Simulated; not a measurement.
# Bands by layer and vacuum level of the (110) face of CSO (12-atom slab), part 3 of 3

How far below the vacuum do the levels of the (110) face of CSO (12-atom slab) lie, and where along the normal do they sit?

DFT, LDA, plane-wave PAW, default files, scalar-relativistic.

So far, gap on the k-mesh (eV): step 2 (the crystal that the slab is cut from) 4.78.

### Step 5. Before relaxation

The unrelaxed cell shows how much of the result comes from relaxation.

The input, input.yaml:

```yaml
crystal:
  lattice:
    - [7.8716731314, 0.0, 0.0]
    - [-11.0272502627, 2.9332773569, 0.0]
    - [0.0, 0.0, 23.8819670768]
  atoms:
    - { symbol: C, position: [0.393109, 0.595406, 0.706891816] }
    - { symbol: O, position: [0.974479, 0.982986, 0.706891816] }
    - { symbol: S, position: [0.623012, 0.082008, 0.706891816] }
    - { symbol: O, position: [0.974479, 0.482986, 0.568963939] }
    - { symbol: S, position: [0.623012, 0.582008, 0.568963939] }
    - { symbol: C, position: [0.393109, 0.095406, 0.568963939] }
    - { symbol: C, position: [0.393109, 0.595406, 0.431036061] }
    - { symbol: S, position: [0.623012, 0.082008, 0.431036061] }
    - { symbol: O, position: [0.974479, 0.982986, 0.431036061] }
    - { symbol: O, position: [0.974479, 0.482986, 0.293108184] }
    - { symbol: S, position: [0.623012, 0.582008, 0.293108184] }
    - { symbol: C, position: [0.393109, 0.095406, 0.293108184] }
kpoints:
  mp_grid: { grid: [12, 10, 1] }
scf:
  occupations: { method: fermi_dirac, width: 0.02 }
  n_extra_bands: 17
hamiltonian:
  xc: lda
  pseudopotentials: { kind: paw }
output:
  forces: true
  write_potential: true
  volumetric_format: []
  efg: { contact_densities: true }
  dos:
    projected: true
    de: 0.05
    e_range: [-30, 12]
    method: { smearing: { sigma: 0.12, scheme: gaussian } }
  eigenstates:
    kpoints:
      - [0.5, 0.0, 0.0]
      - [0.45, 0.0, 0.0]
      - [0.4, 0.0, 0.0]
      - [0.35, 0.0, 0.0]
      - [0.3, 0.0, 0.0]
      - [0.25, 0.0, 0.0]
      # [... 28 more points ...]
      - [0.25, -0.25, 0.0]
      - [0.375, -0.375, 0.0]
    e_range: [-8.0, 6.0]
    unfold:
      supercell_matrix: [[1, 0, 0], [0, 1, 0], [0, 0, 1]]
      layers:
        axis: 3
        edges: [0.125618, 0.362072, 0.431035, 0.568965, 0.637927, 0.874381]
```

The run is started by

```console
dft run input.yaml --threads 4 --pin off --max-ram 8192MiB --backend cpu --events-out ev --progress --plain --runs-dir out
```

The job ended after 49 s (4 threads of Intel Xeon at 2.60GHz (Ice Lake), shared host; peak memory 1.8 GiB).

Numbers from this step:

```
free energy                                                         : -6664.6224 eV
Fermi energy                                                        : -2.019 eV
gap on the k-mesh                                                   : 4.840 eV
share of occupied states in no projected shell                      : 0.0101 of the occupied states in the window
ionisation potential, upper face                                    : 7.475 eV
upper vacuum level less the lowest empty level (Kohn–Sham affinity) : 2.635 eV
ionisation potential, lower face                                    : 7.475 eV
```

A(k,E), total over k along the path and E. Zero: valence-band maximum.

Ten even steps from '0' (0.1 eV⁻¹) to '9' (15.2 eV⁻¹), each cell a mean:
```
013301111110221122002310111111
000000111100000110000000111110
310001111121000000320001111101
466676655666666556556676665566
001100023100111221001110013210
000000000000000000000000000000
000000000000000000000000000000
000000000000000000000000000000
000000000000000000000000000000
000000000000000000000000000000
000000000000000000000000000000
000000000000000000000000000000
224544455433544553224554455544
553234432344333335554334432333
000000000000000000000000000000
000000000000000000000000000000
000000000000000000000000000000
000000000000000000000000000000
000000000000000000000000000000
234422366422444553223432356643
997799865799878778998799965678
000000000000000000000000000000
```
Columns: k along the path (Å⁻¹) from 0 to 5.81 (not evenly spaced); rows upwards: E (eV) from -5.27 to 7.15.

Peaks of A(k,E) at the labelled points: for each region the eleven nearest the zero at most, each over 6 % of that point's highest, and the highest may be left out; weight and spread sum the levels within three half widths or 0.3 eV, so near peaks share levels. Peaks of the spectral function, the first 40 of 105 rows:

```
point  weight on  E (eV)  A (1/eV)  weight near the peak  rms spread of levels (eV)
(½,0)      total   -4.41     20.47                    12                      0.154
(½,0)      total   -0.43     20.46                     7                       0.11
(½,0)      total   -0.13      7.41                     6                      0.159
(½,0)      total    5.09     5.569                     2                       0.08
(½,0)      total    5.25     6.564                     4                      0.159
(½,0)      total    5.59     16.06                     6                      0.075
(½,0)        top   -4.35     5.598                 2.869                      0.137
(½,0)        top   -0.43     4.848                 1.853                      0.119
(½,0)        top   -0.15     2.215                 1.837                      0.144
(½,0)        top    5.25     1.991                 1.005                      0.136
(½,0)        top    5.59     4.021                 1.514                      0.075
(½,0)     middle   -4.43     5.476                     3                      0.161
(½,0)     middle   -4.27     4.076                 2.489                      0.119
(½,0)     middle   -0.43     5.394                 1.644                      0.091
(½,0)     middle   -0.03     1.838                 0.636                      0.111
(½,0)     middle    5.09     1.762                  0.51                      0.072
(½,0)     middle    5.25      1.26                 0.997                      0.178
(½,0)     middle    5.61     4.056                  1.49                      0.074
    Γ      total   -4.17     22.65                    11                      0.132
    Γ      total   -4.03     19.62                    10                        0.1
    Γ      total   -0.13     29.01                     8                      0.026
    Γ      total    4.91     22.86                     8                      0.097
    Γ      total    5.51     4.826                     1                          0
    Γ      total    5.99     4.441                     1                          0
    Γ      total    6.55     4.445                     1                          0
    Γ      total    6.89     4.474                     1                          0
    Γ        top   -4.17     5.707                 2.862                       0.14
    Γ        top   -4.03     4.923                 2.521                      0.102
    Γ        top   -0.13     7.359                     2                      0.024
    Γ        top    4.93     5.639                 1.986                      0.086
    Γ        top    5.51     1.259                  0.26                          0
    Γ        top    5.99     1.627                  0.38                          0
    Γ        top    6.55     1.187                 0.274                          0
    Γ        top    6.89     0.508                 0.092                          0
    Γ     middle   -4.55     2.003                 0.661                      0.104
    Γ     middle   -4.17     5.646                 2.639                      0.122
    Γ     middle   -0.13      7.14                     2                      0.028
    Γ     middle    4.91     5.819                 2.012                      0.105
    Γ     middle    5.15     2.019                 2.012                      0.105
    Γ     middle    5.51       1.2                 0.254                          0
```

From the valence-band maximum. Table of planar mean, electrostatic potential by z:

```
z (Å)  planar mean, electrostatic potential (eV)
  0.0                                       7.48
  0.5                                       7.47
  1.0                                       7.47
  1.5                                       7.48
  2.0                                       7.47
  2.5                                       7.47
  3.0                                       7.47
  3.5                                       7.47
  4.0                                       7.47
  4.5                                       7.47
  5.0                                       7.43
  5.5                                       7.23
  6.0                                       6.20
  6.5                                      0.898
  7.0                                      -4.35
  7.5                                      0.901
  8.0                                       6.22
  8.5                                       7.21
  9.0                                       7.01
  9.5                                       4.94
 10.0                                      -2.30
 10.5                                      -3.23
 11.0                                       4.03
 11.5                                       6.87
 12.0                                       7.24
 12.5                                       6.55
 13.0                                       2.41
 13.5                                      -4.06
 14.0                                     -0.531
 14.5                                       5.81
 15.0                                       7.15
 15.5                                       7.12
 16.0                                       5.61
 16.5                                     -0.988
 17.0                                      -3.99
 17.5                                       2.80
 18.0                                       6.61
 18.5                                       7.31
 19.0                                       7.44
 19.5                                       7.47
 20.0                                       7.47
 20.5                                       7.47
 21.0                                       7.47
 21.5                                       7.48
 22.0                                       7.47
 22.5                                       7.47
 23.0                                       7.48
 23.5                                       7.47
```

Levels are drawn here with a half width of 0.08 eV, so heights of A(k,E) don't compare between steps with other widths.

The two runs compared:

```
                                                                quantity  this run  base run  difference
                                   ionisation potential, upper face (eV)    7.4749    7.3694       0.106
upper vacuum level less the lowest empty level (Kohn–Sham affinity) (eV)    2.6349      2.67     -0.0351
                                                  gap on the k-mesh (eV)    4.8401    4.6995       0.141
```

The two runs differ clearly in the gap on the k-mesh: 4.84 eV against 4.70 eV.

### Step 6. Summary of results

| Item | Value |
| --- | --- |
| ionisation potential | 7.37 eV |
| electron affinity (Kohn–Sham) | 2.67 eV |

**Reading.** The valence top of the (110) face of CSO (12-atom slab) lies 7.37 eV below the vacuum and the lowest empty level 2.67 eV. The gap on the path is indirect, from (0,½) to a point between (½,½) and Γ. These regions are too coarse for a count of the upper face's surface states. At 1486.7 eV the valence spectrum has its highest listed peaks within 13 eV at 0.2 eV (S 3p), 4.2 eV (S 3s) and 6.3 eV (O 2s), and the deeper S 3s line at 13.3 eV is higher still. The shell named is the one with most of the intensity, cross sections included, not always the one with most states there. In the main run, from 1486.7 eV towards hard X-rays the S 3s share grows by 20 points, as its cross section falls more slowly with photon energy than those of the shells it gains on. With the starting positions, the ionisation potential moves from 7.37 to 7.47 eV. The structure comes from a computed Materials Project entry, not from a measurement. The slab's own atoms span 8.5 Å, so bulk bands appear as a few quantum-well levels, and states of the two faces can mix. The affinity uses the Kohn–Sham gap, which is too small, so the true affinity is lower and the true ionisation potential usually higher.

[Logs are printed without paths, hosts, clocks, repeated set-up lines and the standing remarks that a program may print on its own settings, such as how far it seeks lower states.]

[Hosts, paths, dates, database ids (printed as entryN), source tags and the programs' standing remarks are cut or masked in the printed files.]

[Maps of the electrostatic potential energy from the program leave out the sawtooth potential of an applied field or a dipole correction, so their vacuum need not be flat; work functions include it.]
